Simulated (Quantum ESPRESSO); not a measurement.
# Grüneisen parameters and expansion of GaP (F-43m)

Wanted: mode Grüneisen parameters of GaP and a free-energy fit over volumes.

Experimental results on record:
- volume expansion coefficient 15.9 1e-6/K, heat capacity C_P per formula unit 44.2 J/mol/K and bulk modulus 88.7 GPa near room temperature (given in “High-Throughput Prediction of Finite-Temperature Properties using the Quasi-Harmonic Approximation”, 2016, arXiv:1603.06924)

Main program and level: Quantum ESPRESSO 7.5; DFT PBE, scalar-relativistic, plane waves, GBRV ultrasoft pseudopotentials.

### 1. The structure

The structure is cubic, space group F-43m (No. 216). The conventional cell has a = 5.451 Å, b = 5.451 Å, c = 5.451 Å, α = 90.00°, β = 90.00°, γ = 90.00°. Ga has 4 P at 2.36 Å nearest. P has 4 Ga at 2.36 Å nearest. Farther neighbours are not listed.

### 2. A first coarse run

A cheap single point shows whether the cell is a metal or an insulator and how far it is from rest; that sets the k-mesh and the occupations of what follows.

probe.in

```
 &control
    calculation='scf',
    prefix='x',
    outdir='./tmp',
    pseudo_dir='./pseudo',
    tprnfor=.true.,
    tstress=.true.,
    verbosity='high',
 /
 &system
    ibrav=0,
    nat=2,
    ntyp=2,
    ecutwfc=45.0,
    ecutrho=270.0,
    occupations='smearing',
    smearing='gaussian',
    degauss=0.01,
 /
 &electrons
    conv_thr=1.0d-07,
    mixing_beta=0.7,
    electron_maxstep=100,
 /
ATOMIC_SPECIES
 Ga     69.7230  Ga.upf
 P      30.9738  P.upf
CELL_PARAMETERS angstrom
     0.000000000    2.725250000    2.725250000
     2.725250000    0.000000000    2.725250000
     2.725250000    2.725250000    0.000000000
ATOMIC_POSITIONS crystal
 Ga     0.000000000   0.000000000   0.000000000
 P      0.250000000   0.250000000   0.250000000
K_POINTS automatic
 6 6 6 0 0 0
```

On the command line:

```console
OMP_NUM_THREADS=1 mpirun -n 8 pw.x -nk 8 -in probe.in > probe.out
```

The program printed:

```text
Program PWSCF v.7.5

     This program is part of the open-source Quantum ESPRESSO suite
     for quantum simulation of materials; please cite
         "P. Giannozzi et al., J. Phys.:Condens. Matter 21 395502 (2009);
         "P. Giannozzi et al., J. Phys.:Condens. Matter 29 465901 (2017);
         "P. Giannozzi et al., J. Chem. Phys. 152 154105 (2020);
     in publications or presentations arising from this work. More details at

     Message from routine setup:
     using ibrav=0 with symmetry is DISCOURAGED, use correct ibrav instead

     G-vector sticks info
     --------------------
     sticks:   dense  smooth     PW     G-vecs:    dense   smooth      PW
     Sum         979     661    199                20395    11113    1917

     Using Slab Decomposition

     bravais-lattice index     =            0
     lattice parameter (alat)  =       7.2832  a.u.
     unit-cell volume          =     273.1780 (a.u.)^3
     number of atoms/cell      =            2
     number of atomic types    =            2
     number of electrons       =        24.00
     number of Kohn-Sham states=           16
     kinetic-energy cutoff     =      45.0000  Ry
     charge density cutoff     =     270.0000  Ry
     scf convergence threshold =      1.0E-07
     mixing beta               =       0.7000
     number of iterations used =            8  plain     mixing
     Exchange-correlation=  SLA  PW   PBX  PBC
                           (   1   4   3   4   0   0   0)

     celldm(1)=   7.283166  celldm(2)=   0.000000  celldm(3)=   0.000000
     celldm(4)=   0.000000  celldm(5)=   0.000000  celldm(6)=   0.000000

     crystal axes: (cart. coord. in units of alat)
               a(1) = (   0.000000   0.707107   0.707107 )
               a(2) = (   0.707107   0.000000   0.707107 )
               a(3) = (   0.707107   0.707107   0.000000 )

     reciprocal axes: (cart. coord. in units 2 pi/alat)
               b(1) = ( -0.707107  0.707107  0.707107 )
               b(2) = (  0.707107 -0.707107  0.707107 )
               b(3) = (  0.707107  0.707107 -0.707107 )

     PseudoPot. # 1 for Ga read from file:
     ./pseudo/Ga.upf
     Pseudo is Ultrasoft + core correction, Zval = 19.0
     Using radial grid of  871 points,  6 beta functions with:
                l(1) =   0
                l(2) =   0
                l(3) =   1
                l(4) =   1
                l(5) =   2
                l(6) =   2
     Q(r) pseudized with  8 coefficients,  rinner =    1.250   1.250   1.250
                                                       1.250   1.250

     PseudoPot. # 2 for P  read from file:
     ./pseudo/P.upf
     Pseudo is Ultrasoft + core correction, Zval =  5.0
     Using radial grid of  903 points,  6 beta functions with:
                l(1) =   0
                l(2) =   0
                l(3) =   1
                l(4) =   1
                l(5) =   2
                l(6) =   2
     Q(r) pseudized with  8 coefficients,  rinner =    1.300   1.300   1.300
                                                       1.300   1.300

     atomic species   valence    mass     pseudopotential
     Ga               19.00    69.72300     Ga( 1.00)
     P                 5.00    30.97380     P ( 1.00)

     24 Sym. Ops. (no inversion) found

                                    s                        frac. trans.

      isym =  1     identity

 cryst.   s( 1) = (     1          0          0      )
                  (     0          1          0      )
                  (     0          0          1      )

 cart.    s( 1) = (  1.0000000 -0.0000000  0.0000000 )
                  ( -0.0000000  1.0000000  0.0000000 )
                  ( -0.0000000  0.0000000  1.0000000 )

      isym =  2     180 deg rotation - cart. axis [0,0,1]

 cryst.   s( 2) = (     0          1         -1      )
                  (     1          0         -1      )
                  (     0          0         -1      )

 cart.    s( 2) = ( -1.0000000  0.0000000  0.0000000 )
                  (  0.0000000 -1.0000000  0.0000000 )
                  (  0.0000000 -0.0000000  1.0000000 )

      isym =  3     180 deg rotation - cart. axis [0,1,0]

 cryst.   s( 3) = (     0         -1          1      )
                  (     0         -1          0      )
                  (     1         -1          0      )

 cart.    s( 3) = ( -1.0000000 -0.0000000 -0.0000000 )
                  (  0.0000000  1.0000000 -0.0000000 )
                  (  0.0000000  0.0000000 -1.0000000 )

      isym =  4     180 deg rotation - cart. axis [1,0,0]

 cryst.   s( 4) = (    -1          0          0      )
                  (    -1          0          1      )
                  (    -1          1          0      )

 cart.    s( 4) = (  1.0000000  0.0000000 -0.0000000 )
                  ( -0.0000000 -1.0000000 -0.0000000 )
                  ( -0.0000000 -0.0000000 -1.0000000 )

      isym =  5     120 deg rotation - cart. axis [-1,-1,-1]

 cryst.   s( 5) = (     0          0          1      )
[...]
cart.    s( 5) = (  0.0000000  1.0000000 -0.0000000 )
[...]
isym =  6     120 deg rotation - cart. axis [-1,1,1]

 cryst.   s( 6) = (     1         -1          0      )
[...]
cart.    s( 6) = ( -0.0000000 -1.0000000 -0.0000000 )
[...]
isym =  7     120 deg rotation - cart. axis [1,1,-1]

 cryst.   s( 7) = (    -1          1          0      )
[...]
cart.    s( 7) = ( -0.0000000  1.0000000  0.0000000 )
[...]
isym =  8     120 deg rotation - cart. axis [1,-1,1]

 cryst.   s( 8) = (     0          0         -1      )
[...]
cart.    s( 8) = (  0.0000000 -1.0000000  0.0000000 )
[...]
isym =  9     120 deg rotation - cart. axis [1,1,1]

 cryst.   s( 9) = (     0          1          0      )
[...]
cart.    s( 9) = ( -0.0000000  0.0000000  1.0000000 )
[...]
isym = 10     120 deg rotation - cart. axis [-1,1,-1]

 cryst.   s(10) = (    -1          0          1      )
[...]
cart.    s(10) = (  0.0000000 -0.0000000  1.0000000 )
[...]
isym = 11     120 deg rotation - cart. axis [1,-1,-1]

 cryst.   s(11) = (     1          0         -1      )
[...]
cart.    s(11) = (  0.0000000  0.0000000 -1.0000000 )
[...]
isym = 12     120 deg rotation - cart. axis [-1,-1,1]

 cryst.   s(12) = (     0         -1          0      )
[...]
-86.3003 -86.3003 -86.3001  -6.7772  -6.7452  -6.7452  -6.6526  -6.6526
    -4.4090   5.3437   7.3594   7.3594  10.1426  12.1652  12.1652  12.7559

     occupation numbers
     1.0000   1.0000   1.0000   1.0000   1.0000   1.0000   1.0000   1.0000
     1.0000   1.0000   1.0000   1.0000   0.0000   0.0000   0.0000   0.0000

          k = 0.2357 0.2357-0.2357 (  1399 PWs)   bands (ev):

   -86.3002 -86.3002 -86.3001  -6.8189  -6.7325  -6.7325  -6.6490  -6.6490
    -3.4588   2.5233   6.8236   6.8236   9.6281  12.5418  12.5418  15.3268

     occupation numbers
     1.0000   1.0000   1.0000   1.0000   1.0000   1.0000   1.0000   1.0000
     1.0000   1.0000   1.0000   1.0000   0.0000   0.0000   0.0000   0.0000

          k =-0.3536-0.3536 0.3536 (  1404 PWs)   bands (ev):

   -86.3004 -86.3002 -86.3002  -6.8377  -6.7281  -6.7281  -6.6452  -6.6452
    -2.6934   1.0960   6.6119   6.6119   9.4018  12.4462  12.4462  16.0116

     occupation numbers
     1.0000   1.0000   1.0000   1.0000   1.0000   1.0000   1.0000   1.0000
     1.0000   1.0000   1.0000   1.0000   0.0000   0.0000   0.0000   0.0000

          k = 0.2357 0.0000-0.0000 (  1383 PWs)   bands (ev):

[...]
occupation numbers
[...]
k = 0.3536 0.1179-0.1179 (  1384 PWs)   bands (ev):

[...]
occupation numbers
[...]
k =-0.2357-0.4714 0.4714 (  1398 PWs)   bands (ev):

[...]
occupation numbers
[...]
k =-0.1179-0.3536 0.3536 (  1398 PWs)   bands (ev):

[...]
occupation numbers
[...]
k = 0.0000-0.2357 0.2357 (  1380 PWs)   bands (ev):

[...]
occupation numbers
[...]
k = 0.4714 0.0000-0.0000 (  1379 PWs)   bands (ev):

[...]
occupation numbers
[...]
k =-0.1179-0.5893 0.5893 (  1386 PWs)   bands (ev):

[...]
occupation numbers
[...]
k =-0.0000-0.4714 0.4714 (  1386 PWs)   bands (ev):

[...]
occupation numbers
[...]
k =-0.7071 0.0000 0.0000 (  1362 PWs)   bands (ev):

[...]
occupation numbers
[...]
k =-0.2357-0.4714 0.7071 (  1392 PWs)   bands (ev):

[...]
occupation numbers
[...]
k =-0.1179-0.3536 0.5893 (  1400 PWs)   bands (ev):

   -86.3003 -86.3002 -86.3000  -6.8491  -6.7181  -6.7003  -6.6636  -6.6450
    -2.0274   1.3324   4.0439   5.2582  11.6385  12.2856  14.0732  15.5560

     occupation numbers
     1.0000   1.0000   1.0000   1.0000   1.0000   1.0000   1.0000   1.0000
     1.0000   1.0000   1.0000   1.0000   0.0000   0.0000   0.0000   0.0000

          k =-0.7071 0.2357 0.0000 (  1396 PWs)   bands (ev):

   -86.3002 -86.3001 -86.3000  -6.8600  -6.7066  -6.6924  -6.6734  -6.6394
    -1.7224   1.1205   4.3565   4.4689  11.2086  11.3768  15.2801  15.3049

     occupation numbers
     1.0000   1.0000   1.0000   1.0000   1.0000   1.0000   1.0000   1.0000
     1.0000   1.0000   1.0000   1.0000   0.0000   0.0000   0.0000   0.0000

     the Fermi energy is     8.7766 ev

!    total energy              =    -430.92118038 Ry
     estimated scf accuracy    <       0.00000003 Ry
     smearing contrib. (-TS)   =      -0.00000000 Ry
     internal energy E=F+TS    =    -430.92118038 Ry

     The total energy is F=E-TS. E is the sum of the following terms:
     one-electron contribution =    -396.46488502 Ry
     hartree contribution      =     206.66611143 Ry
     xc contribution           =     -54.50750317 Ry
     ewald contribution        =    -186.61490362 Ry

     convergence has been achieved in  10 iterations

     Forces acting on atoms (cartesian axes, Ry/au):

     atom    1 type  1   force =     0.00000000   -0.00000000    0.00000000
     atom    2 type  2   force =    -0.00000000   -0.00000000   -0.00000000
     The non-local contrib.  to forces
     atom    1 type  1   force =     0.00000000    0.00000000   -0.00000000
     atom    2 type  2   force =     0.00000000   -0.00000000   -0.00000000
     The ionic contribution  to forces
     atom    1 type  1   force =     0.00000000    0.00000000    0.00000000
     atom    2 type  2   force =     0.00000000   -0.00000000    0.00000000
     The local contribution  to forces
     atom    1 type  1   force =     0.00000000    0.00000000   -0.00000000
     atom    2 type  2   force =    -0.00000000   -0.00000000   -0.00000000
     The core correction contribution to forces
     atom    1 type  1   force =     0.00000000   -0.00000000   -0.00000000
     atom    2 type  2   force =    -0.00000000    0.00000000   -0.00000000
     The Hubbard contrib.    to forces
     atom    1 type  1   force =     0.00000000    0.00000000    0.00000000
     atom    2 type  2   force =     0.00000000    0.00000000    0.00000000
     The SCF correction term to forces
     atom    1 type  1   force =    -0.00000000    0.00000000    0.00000000
     atom    2 type  2   force =     0.00000000   -0.00000000   -0.00000000

     Total force =     0.000000     Total SCF correction =     0.000000

     Computing stress (Cartesian axis) and pressure

          total   stress  (Ry/bohr**3)                   (kbar)     P=       16.74
   0.00011378  -0.00000000  -0.00000000           16.74       -0.00       -0.00
  -0.00000000   0.00011378  -0.00000000           -0.00       16.74       -0.00
  -0.00000000  -0.00000000   0.00011378           -0.00       -0.00       16.74

     kinetic stress (kbar)   9952.64     -0.00     -0.00
                               -0.00   9952.64      0.00
                                0.00      0.00   9952.64

     local   stress (kbar) -11866.59      0.00      0.00
                                0.00 -11866.59      0.00
                                0.00      0.00 -11866.59

     nonloc. stress (kbar)   6358.57      0.00      0.00
                                0.00   6358.57      0.00
                                0.00      0.00   6358.57

     hartree stress (kbar)  37096.25     -0.00      0.00
                               -0.00  37096.25      0.00
                                0.00      0.00  37096.25

     exc-cor stress (kbar)  -2436.29     -0.00      0.00
                               -0.00  -2436.29      0.00
                                0.00      0.00  -2436.29

     corecor stress (kbar)  -5590.75     -0.00      0.00
                               -0.00  -5590.75     -0.00
                                0.00     -0.00  -5590.75

     ewald   stress (kbar) -33497.09      0.00     -0.00
                                0.00 -33497.09      0.00
                               -0.00      0.00 -33497.09

     hubbard stress (kbar)      0.00      0.00      0.00
                                0.00      0.00      0.00
                                0.00      0.00      0.00

     DFT-D   stress (kbar)      0.00      0.00      0.00
[...]
XDM     stress (kbar)      0.00      0.00      0.00
[...]
dft-nl  stress (kbar)      0.00      0.00      0.00
                                0.00      0.00      0.00
                                0.00      0.00      0.00

     TS-vdW  stress (kbar)      0.00      0.00      0.00
                                0.00      0.00      0.00
                                0.00      0.00      0.00

     MDB     stress (kbar)      0.00      0.00      0.00
                                0.00      0.00      0.00
                                0.00      0.00      0.00

     3D-RISM stress (kbar)      0.00      0.00      0.00
                                0.00      0.00      0.00
                                0.00      0.00      0.00

     Writing all to output data dir ./tmp/x.save/ :
     XML data file, charge density, pseudopotentials, collected wavefunctions

   JOB DONE.
```

It took 2.5 s on 8 MPI ranks of Arm Neoverse V1, shared host; 19 s of CPU time.

Numbers from this step:

| Item | Value |
| --- | --- |
| volume per atom | 20.24 Å³ |
| pressure | 1.674 GPa |
| gap on the k-mesh | 1.655 eV |

The start is under 1.7 GPa at this level and looks like an insulator or semiconductor on this mesh.

(Part 1 of 8 ends here.)

[Logs are printed without paths, hosts, clocks, repeated set-up lines and the standing remarks that a program may print on its own settings, such as how far it seeks lower states.]

[Hosts, paths, dates, database ids (printed as entryN), source tags and the programs' standing remarks are cut or masked in the printed files.]

[A step with changed settings may run another functional than the one named; its input shows which.]

[Of the runs on displaced cells, only some may be shown.]
